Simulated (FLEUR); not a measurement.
## Does MnTlCl3 carry moments in FLEUR?

Aim: find out whether MnTlCl3 carries moments when they start parallel, and what they gain.

Main program and level: FLEUR MaX-R8.1; PBE with U = 4.9 eV, J = 0.9 eV on Mn d; all-electron FLAPW, Dirac cores, scalar-relativistic bands.

This is a report of a sequence of runs, with most program output left out.

### Step 1. Starting point

It takes space group Pm-3m (No. 221, cubic). Conventional cell: a = 5.069 Å, b = 5.069 Å, c = 5.069 Å, α = 90.00°, β = 90.00°, γ = 90.00°. Mn has 6 Cl at 2.53 Å nearest. Tl has 12 Cl at 3.58 Å nearest. Nearest to Cl lie 2 Mn at 2.53 Å. Farther neighbours and most contacts between anions are not listed.

Coordinates:

```cif
data_structure
_symmetry_space_group_name_H-M 'Pm-3m'
_symmetry_Int_Tables_number 221
_cell_length_a 5.0693
_cell_length_b 5.0693
_cell_length_c 5.0693
_cell_angle_alpha 90.000
_cell_angle_beta 90.000
_cell_angle_gamma 90.000
_cell_volume 130.27
loop_
_atom_site_label
_atom_site_type_symbol
_atom_site_symmetry_multiplicity
_atom_site_Wyckoff_symbol
_atom_site_fract_x
_atom_site_fract_y
_atom_site_fract_z
_atom_site_occupancy
Mn1 Mn 1 b 0.50000 0.50000 0.50000 1
Tl1 Tl 1 a 0.00000 0.00000 0.00000 1
Cl1 Cl 3 c 0.00000 0.50000 0.50000 1
```

The cell comes from a database of computed structures and need not be the stable phase.

### Step 2. Order 1, typed as ferro +

The parallel start is the test of whether parallel moments hold. The U counters the self-interaction that shrinks the moments of a localised shell.

inpgen writes inp.xml from crystal.txt; cutoffs, mixing, functional, smearing and local orbitals are then set in the file. The k list default-1 (kpts.xml, not shown) is a Γ-centred 4×4×4 mesh; where the ranks do not divide the number of points, some are split in two of half the weight.

inp.xml reads:

```
<?xml version="1.0" encoding="UTF-8" standalone="no"?>
<fleurInput fleurInputVersion="0.39">
   <comment>
      MnTlCl3
   </comment>
   <calculationSetup>
      <cutoffs Kmax="4.08" Gmax="12.2" GmaxXC="12.2" numbands="0"/>
      <scfLoop itmax="130" minDistance="0.0001" maxIterBroyd="15" imix="Anderson" alpha="0.05" precondParam="0.0" spinf="2.0" sdNocoIR="T"/>
      <coreElectrons ctail="T" frcor="F" kcrel="0" coretail_lmax="0"/>
      <xcFunctional name="pbe" relativisticCorrections="F"/>
      <magnetism jspins="2"/>
      <soc l_soc="F" theta="0.0" phi="0.0" spav="F"/>
      <expertModes spex="0" secvar="F"/>
      <geometryOptimization l_f="F" forcealpha="1.0" forcemix="BFGS" epsdisp="0.00001" epsforce="0.00001"/>
      <ldaU l_linMix="F" mixParam="0.05" spinf="1.0"/>
   </calculationSetup>
   <cell>
      <bzIntegration valenceElectrons="49.0" mode="hist" fermiSmearingEnergy="0.00293995">
         <kPointListSelection listName="default-1"/>
         <xi:include xmlns:xi="http://www.w3.org/2001/XInclude" href="kpts.xml"> </xi:include>
      </bzIntegration>
      <xi:include xmlns:xi="http://www.w3.org/2001/XInclude" href="sym.xml"> </xi:include>
      <bulkLattice scale="1.0">
         <bravaisMatrix>
            <row-1>    9.5795376208294147     0.0000000000000000     0.0000000000000000</row-1>
            <row-2>    0.0000000000000000     9.5795376208294147     0.0000000000000000</row-2>
            <row-3>    0.0000000000000000     0.0000000000000000     9.5795376208294147</row-3>
         </bravaisMatrix>
      </bulkLattice>
   </cell>
   <atomSpecies>
      <species name="Manganese 4.501" element="Mn" atomicNumber="25">
         <mtSphere radius="2.8" gridPoints="925" logIncrement="0.013"/>
         <atomicCutoffs lmax="10" lnonsphr="8"/>
         <electronConfig flipSpins="F">
            <coreConfig>(1s1/2) (2s1/2) (2p1/2) (2p3/2)</coreConfig>
            <valenceConfig>(3s1/2) (3p1/2) (3p3/2) (4s1/2) (3d3/2) (3d5/2)</valenceConfig>
            <stateOccupation state="(3d3/2)" spinUp="1.7505" spinDown="0.2495"/>
            <stateOccupation state="(3d5/2)" spinUp="3.0" spinDown="0.0"/>
         </electronConfig>
         <energyParameters s="4" p="4" d="3" f="4"/>
         <ldaU l="2" U="4.9" J="0.9" l_amf="F"/>
         <lo type="SCLO" l="0" n="3" eDeriv="0"/>
         <lo type="SCLO" l="1" n="3" eDeriv="0"/>
      </species>
      <species name="Thallium (Tl)" element="Tl" atomicNumber="81">
         <mtSphere radius="2.8" gridPoints="925" logIncrement="0.015"/>
         <atomicCutoffs lmax="10" lnonsphr="8"/>
         <electronConfig flipSpins="F">
            <coreConfig>(1s1/2) (2s1/2) (2p1/2) (2p3/2) (3s1/2) (3p1/2) (3p3/2) (4s1/2) (3d3/2) (3d5/2) (4p1/2) (4p3/2) (5s1/2) (4d3/2) (4d5/2) (4f5/2) (4f7/2) (5p1/2) (5p3/2)</coreConfig>
            <valenceConfig>(6s1/2) (5d3/2) (5d5/2) (6p1/2) (6p3/2)</valenceConfig>
            <stateOccupation state="(6p1/2)" spinUp="0.166667" spinDown="0.166667"/>
            <stateOccupation state="(6p3/2)" spinUp="0.333333" spinDown="0.333333"/>
         </electronConfig>
         <energyParameters s="6" p="6" d="6" f="5"/>
         <lo type="SCLO" l="2" n="5" eDeriv="0"/>
      </species>
      <species name="Chlorine (Cl)" element="Cl" atomicNumber="17">
         <mtSphere radius="1.84" gridPoints="609" logIncrement="0.019"/>
         <atomicCutoffs lmax="8" lnonsphr="6"/>
         <electronConfig flipSpins="F">
            <coreConfig>(1s1/2) (2s1/2) (2p1/2) (2p3/2)</coreConfig>
            <valenceConfig>(3s1/2) (3p1/2) (3p3/2)</valenceConfig>
            <stateOccupation state="(3p1/2)" spinUp="0.833333" spinDown="0.833333"/>
            <stateOccupation state="(3p3/2)" spinUp="1.666667" spinDown="1.666667"/>
         </electronConfig>
         <energyParameters s="3" p="3" d="3" f="4"/>
      </species>
   </atomSpecies>
   <atomGroups>
      <atomGroup species="Manganese 4.501">
         <relPos label="                   1">1.000/2.000 1.000/2.000 1.000/2.000</relPos>
         <force calculate="T" relaxXYZ="TTT"/>
      </atomGroup>
      <atomGroup species="Thallium (Tl)">
         <relPos label="                   2">.0000000000 .0000000000 .0000000000</relPos>
         <force calculate="T" relaxXYZ="TTT"/>
      </atomGroup>
      <atomGroup species="Chlorine (Cl)">
         <relPos label="                   3">.0000000000 1.000/2.000 1.000/2.000</relPos>
         <relPos label="                   4">1.000/2.000 1.000/2.000 .0000000000</relPos>
         <relPos label="                   5">1.000/2.000 .0000000000 1.000/2.000</relPos>
         <force calculate="T" relaxXYZ="TTT"/>
      </atomGroup>
   </atomGroups>
   <output dos="F" band="F" slice="F">
      <bandDOS minEnergy="-.5*Htr" maxEnergy="0.5*Htr" sigma="0.015" storeEVData="T"/>
      <plotting iplot="0" polar="F">
         <plot TwoD="T" vec1="  1.0  0.0  0.0" vec2="  0.0  1.0  0.0" vec3="  0.0  0.0  1.0" zero="  0.0  0.0  0.0" file="plot"/>
      </plotting>
      <moessbauerParams electricFieldGradient="F" isomerShift="F" coreHyperfine="F" valenceHyperfine="F"/>
   </output>
</fleurInput>
```

crystal.txt reads:

```
MnTlCl3
&input film=F cartesian=F /
5.06927300000  0.00000000000  0.00000000000
0.00000000000  5.06927300000  0.00000000000
0.00000000000  0.00000000000  5.06927300000
1.8897261246
1.0 1.0 1.0

5
25 0.50000000000  0.50000000000  0.50000000000 : 4.501
81 0.00000000000  0.00000000000  0.00000000000
17 0.00000000000  0.50000000000  0.50000000000
17 0.50000000000  0.50000000000  0.00000000000
17 0.50000000000  0.00000000000  0.50000000000

&kpt div1=4 div2=4 div3=4 gamma=T /
```

The run is started by

```sh
> OMP_NUM_THREADS=1 inpgen -f crystal.txt > inpgen.log  # inp.xml is then edited as shown
> OMP_NUM_THREADS=1 mpirun -n 2 fleur_MPI > fleur.log
```

Run time: 1.9 min. Hardware: 2 MPI ranks of Arm Neoverse V2, shared host; peak memory 0.23 GiB; 3.7 min of CPU time.

Spin moment in the muffin-tin sphere by atom:

| atom | spin moment in the muffin-tin sphere (μB) |
| --- | --- |
| Mn1 | 4.78 |
| Tl2 | 0.00 |
| Cl3 | 0.03 |
| Cl4 | 0.03 |
| Cl5 | 0.03 |

This step gave:

```
free energy                                                       : -621297.0486 eV
program's band gap on this mesh (in a metal only a level spacing) : 2.684 eV
magnetization                                                     : 5 μB
final state                                                       : ferromagnetic
```

After 17 cycles the largest moment stands at 4.78 μB.

### Step 3. Start 2: no spin polarisation

A spinless run shows what the cell costs with no moments; under a U that can hold a penalty on part-filled orbitals beside the lost exchange.

inp.xml: that of step 2 with these lines changed.

```diff
@@ -10,3 +10,3 @@
       <xcFunctional name="pbe" relativisticCorrections="F"/>
-      <magnetism jspins="2"/>
+      <magnetism jspins="1"/>
       <soc l_soc="F" theta="0.0" phi="0.0" spav="F"/>
@@ -31,3 +31,3 @@
    <atomSpecies>
-      <species name="Manganese 4.501" element="Mn" atomicNumber="25">
+      <species name="Manganese (Mn)" element="Mn" atomicNumber="25">
          <mtSphere radius="2.8" gridPoints="925" logIncrement="0.013"/>
@@ -37,4 +37,4 @@
             <valenceConfig>(3s1/2) (3p1/2) (3p3/2) (4s1/2) (3d3/2) (3d5/2)</valenceConfig>
-            <stateOccupation state="(3d3/2)" spinUp="1.7505" spinDown="0.2495"/>
-            <stateOccupation state="(3d5/2)" spinUp="3.0" spinDown="0.0"/>
+            <stateOccupation state="(3d3/2)" spinUp="1.000000" spinDown="1.000000"/>
+            <stateOccupation state="(3d5/2)" spinUp="1.500000" spinDown="1.500000"/>
          </electronConfig>
@@ -70,3 +70,3 @@
    <atomGroups>
-      <atomGroup species="Manganese 4.501">
+      <atomGroup species="Manganese (Mn)">
          <relPos label="                   1">1.000/2.000 1.000/2.000 1.000/2.000</relPos>
```

crystal.txt: that of step 2 with these lines changed.

```diff
@@ -9,3 +9,3 @@
 5
-25 0.50000000000  0.50000000000  0.50000000000 : 4.501
+25 0.50000000000  0.50000000000  0.50000000000
 81 0.00000000000  0.00000000000  0.00000000000
```

The job ended after 70 s (2 MPI ranks; peak memory 0.2 GiB).

This step gave:

- free energy: -621291.8146 eV
- program's band gap on this mesh (in a metal only a level spacing): 0.02801 eV
- final state: non-magnetic (no spin polarisation)

It lies 5234 meV a seeded atom over the first start.

### Step 4. A faulty input

An input with a fault is tried, to see how the program answers.

inp.xml: that of step 2 with these lines changed.

```diff
@@ -7,3 +7,3 @@
       <cutoffs Kmax="4.08" Gmax="12.2" GmaxXC="12.2" numbands="0"/>
-      <scfLoop itmax="130" minDistance="0.0001" maxIterBroyd="15" imix="Anderson" alpha="0.05" precondParam="0.0" spinf="2.0" sdNocoIR="T"/>
+      <scfLoop itmax="50" minDistance="0.00000000001" maxIterBroyd="15" imix="Anderson" alpha="0.05" precondParam="0.0" spinf="2.0" sdNocoIR="T"/>
       <coreElectrons ctail="T" frcor="F" kcrel="0" coretail_lmax="0"/>
```

crystal.txt is that of step 2.

Wall time 4 min (2 MPI ranks); peak memory 0.23 GiB.

The run was cut off at its time limit.

The fault in the input: a threshold that can't be met.

After 34 cycles the density distance stands at 1.0e-8 me/bohr³, above the threshold of 1e-11.

The threshold lies under the numerical noise.

### Step 5. Energies of the orders

Free energies are divided by the number of seeded atoms.

Orders:

| start | final state | typed order kept | energy over the lowest (meV a seeded atom) | largest sphere moment (μB) | net moment (μB a primitive cell) | mesh matched | CPU time (s) |
| --- | --- | --- | --- | --- | --- | --- | --- |
| ferro + | ferromagnetic | yes | 0 | 4.779 | 5 | yes | 223.7 |
| no spin polarisation | non-magnetic | - | 5234 | 0 | 0 | yes | 139.4 |

### Step 6. Spin–orbit coupling, moments along [001]

Spin–orbit coupling ties the spins to the lattice and lets orbital moments form.

A new self-consistent run of the start ferro +, with the moments along z.

inp.xml: that of step 2 with these lines changed.

```diff
@@ -6,3 +6,3 @@
    <calculationSetup>
-      <cutoffs Kmax="4.08" Gmax="12.2" GmaxXC="12.2" numbands="0"/>
+      <cutoffs Kmax="4.08" Gmax="12.2" GmaxXC="12.2" numbands="149"/>
       <scfLoop itmax="130" minDistance="0.0001" maxIterBroyd="15" imix="Anderson" alpha="0.05" precondParam="0.0" spinf="2.0" sdNocoIR="T"/>
@@ -11,3 +11,3 @@
       <magnetism jspins="2"/>
-      <soc l_soc="F" theta="0.0" phi="0.0" spav="F"/>
+      <soc l_soc="T" theta="0.0" phi="0.0" spav="F"/>
       <expertModes spex="0" secvar="F"/>
@@ -80,4 +80,7 @@
          <relPos label="                   3">.0000000000 1.000/2.000 1.000/2.000</relPos>
+         <relPos label="                   5">1.000/2.000 .0000000000 1.000/2.000</relPos>
+         <force calculate="T" relaxXYZ="TTT"/>
+      </atomGroup>
+      <atomGroup species="Chlorine (Cl)">
          <relPos label="                   4">1.000/2.000 1.000/2.000 .0000000000</relPos>
-         <relPos label="                   5">1.000/2.000 .0000000000 1.000/2.000</relPos>
          <force calculate="T" relaxXYZ="TTT"/>
```

crystal.txt: that of step 2 with these lines changed.

```diff
@@ -15,2 +15,3 @@
 
+&soc 0.0000000 0.0000000 /
 &kpt div1=4 div2=4 div3=4 gamma=T /
```

Run time: 8.4 min. Hardware: 2 MPI ranks; peak memory 0.46 GiB.

Spin moment in the muffin-tin sphere by atom:

| atom | spin moment in the muffin-tin sphere (μB) |
| --- | --- |
| Mn1 | 4.78 |
| Tl2 | 0.00 |
| Cl3 | 0.03 |
| Cl4 | 0.03 |
| Cl5 | 0.03 |

Read from the output:

| Quantity | Value |
| --- | --- |
| free energy | -621297.2078 eV |
| program's band gap on this mesh (in a metal only a level spacing) | 2.684 eV |
| magnetization | 5.000 μB |
| final state | ferromagnetic |
| orbital moment along the spin | 0 μB |

Orbital moment in the sphere, along the spin axis by atom:

| atom | orbital moment in the sphere, along the spin axis (μB) |
| --- | --- |
| Mn1 | 0.0012 |
| Tl2 | -0.0002 |
| Cl3 | 0.0001 |
| Cl4 | 0.0000 |
| Cl5 | 0.0001 |

### Step 7. Outcome

| Property | Result |
| --- | --- |
| lower run | with moments |
| largest site spin moment | 4.78 μB |
| spinless run over the lowest (under a U no clean measure of the moments) | 5234 meV a seeded atom |
| orbital moment on the atom of largest spin, along its spin (spin–orbit run) | 0.0012 μB |

**Reading.** The crystal holds moments, up to 4.78 μB, and the spinless run lies 5234 meV a seeded atom higher. Under a U a spinless run can be left with part-filled orbitals, which the U penalises, or fall into a low-spin state, so its energy is no clean measure of what the moments gain. The shell is near half filling, where Hund's rules give no orbital moment. No antiferromagnetic order was tried, so the session says nothing on how the moments order.

[Logs and program files are shortened in this print: banners, set-up blocks, solver, clock and traceback lines can be left out without a mark of their own.]

[Logs are printed without paths, hosts, clocks, repeated set-up lines and the standing remarks that a program may print on its own settings, such as how far it seeks lower states.]

[Hosts, paths, dates, database ids (printed as entryN), source tags and the programs' standing remarks are cut or masked in the printed files.]

[Where a cell is said to come from a database of computed structures, the database is the Materials Project.]
